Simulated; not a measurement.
Related calculations, starting from KSrYWO6 (F-43m).

The structure is cubic, space group F-43m (No. 216). Conventional cell: a = 8.387 Å, b = 8.387 Å, c = 8.387 Å, α = 90.00°, β = 90.00°, γ = 90.00°. Nearest to K lie 12 O at 2.97 Å. Nearest to Sr lie 12 O at 2.97 Å. Nearest to Y lie 6 O at 2.24 Å. W has 6 O at 1.95 Å nearest. Nearest to O lie 1 W at 1.95 Å and 1 Y at 2.24 Å and 2 K at 2.97 Å and 2 Sr at 2.97 Å. Farther neighbours and most contacts between anions are not listed.

```xyz
10
Lattice="0.0000 4.1935 4.1935 4.1935 0.0000 4.1935 4.1935 4.1935 0.0000" Properties=species:S:1:pos:R:3 pbc="T T T"
K     2.0967    2.0967    2.0967
Sr    6.2902    6.2902    6.2902
Y     4.1935    4.1935    4.1935
W     0.0000    0.0000    0.0000
O     1.9521    4.1935    4.1935
O     6.4348    4.1935    4.1935
O     4.1935    4.1935    6.4348
O     4.1935    4.1935    1.9521
O     4.1935    1.9521    4.1935
O     4.1935    6.4348    4.1935
```

The cell and positions are those that the Materials Project relaxed with its own functionals (PBE, PBE+U or r2SCAN), kept fixed. Spin-orbit coupling is left out unless a run names it.

Gaps on one mesh (4×4×4 mesh, 615 empty bands, screening to 150 eV, PAW set soft_1 files) as the start is changed. Program: an electronic-structure code.

```
         run  U (eV)  start gap (eV)  G0W0 gap (eV)
         PBE       0           2.462          3.776
PBE+U(Y-d,1)       1           2.526          3.810
PBE+U(Y-d,6)       6           2.827          4.057
```

**Question.** Fit the last column against U by a straight line and predict the withheld run, PBE+U(Y-d,5) (U = 5). How good is the prediction?

Least squares: the means are x = 2.333 and y = 3.881 eV; Σ(x − x̄)(y − ȳ) = 0.9877 and Σ(x − x̄)² = 20.67, so the slope is 0.04779.

G0W0: 3.769 +0.0478 x eV, with an r.m.s. residual of 0.006 eV. It predicts 4.008 eV; the run gave 4.000 eV, a miss of −0.008 eV, 3 % of the range of the series. The prediction is good.

The start's gap rises by 0.06 eV per unit and the G0W0 gap by 0.05 eV, 79 % of it: G0W0 removes part of the dependence on its start, not all.

Limits: not at the basis limit; no spin-orbit coupling.

Measured cost of this study's runs, whether or not they are used above (G0W0, KSrYWO6, 10 atoms, k-mesh 4×4×4, cutoff 420 eV, 615 empty bands, screening cutoff 150 eV, contour deformation), all on 1 × NVIDIA H100 80GB HBM3 (shared by up to 6 runs) with 2 threads of AMD EPYC 7R13 (Zen 3), shared host:

| level | runs | wall time |
| --- | --- | --- |
| PBE | 1 | 36 s |
| PBE+U | 3 | 25 to 30 s each |

[Paths, hosts, dates, memory and timing lines, banners, echoed tables and standing remarks are left out of the program output.]

[Logs are printed without paths, hosts, clocks, repeated set-up lines and the standing remarks that a program may print on its own settings, such as how far it seeks lower states.]

[Runs of the session that timed out or met a known fault of the program may be left out.]

[Cells called generated may have been cut or substituted from an entry of the Crystallography Open Database or the Materials Project.]

[Hosts, paths, dates, database ids (printed as entryN), source tags and the programs' standing remarks are cut or masked in the printed files.]
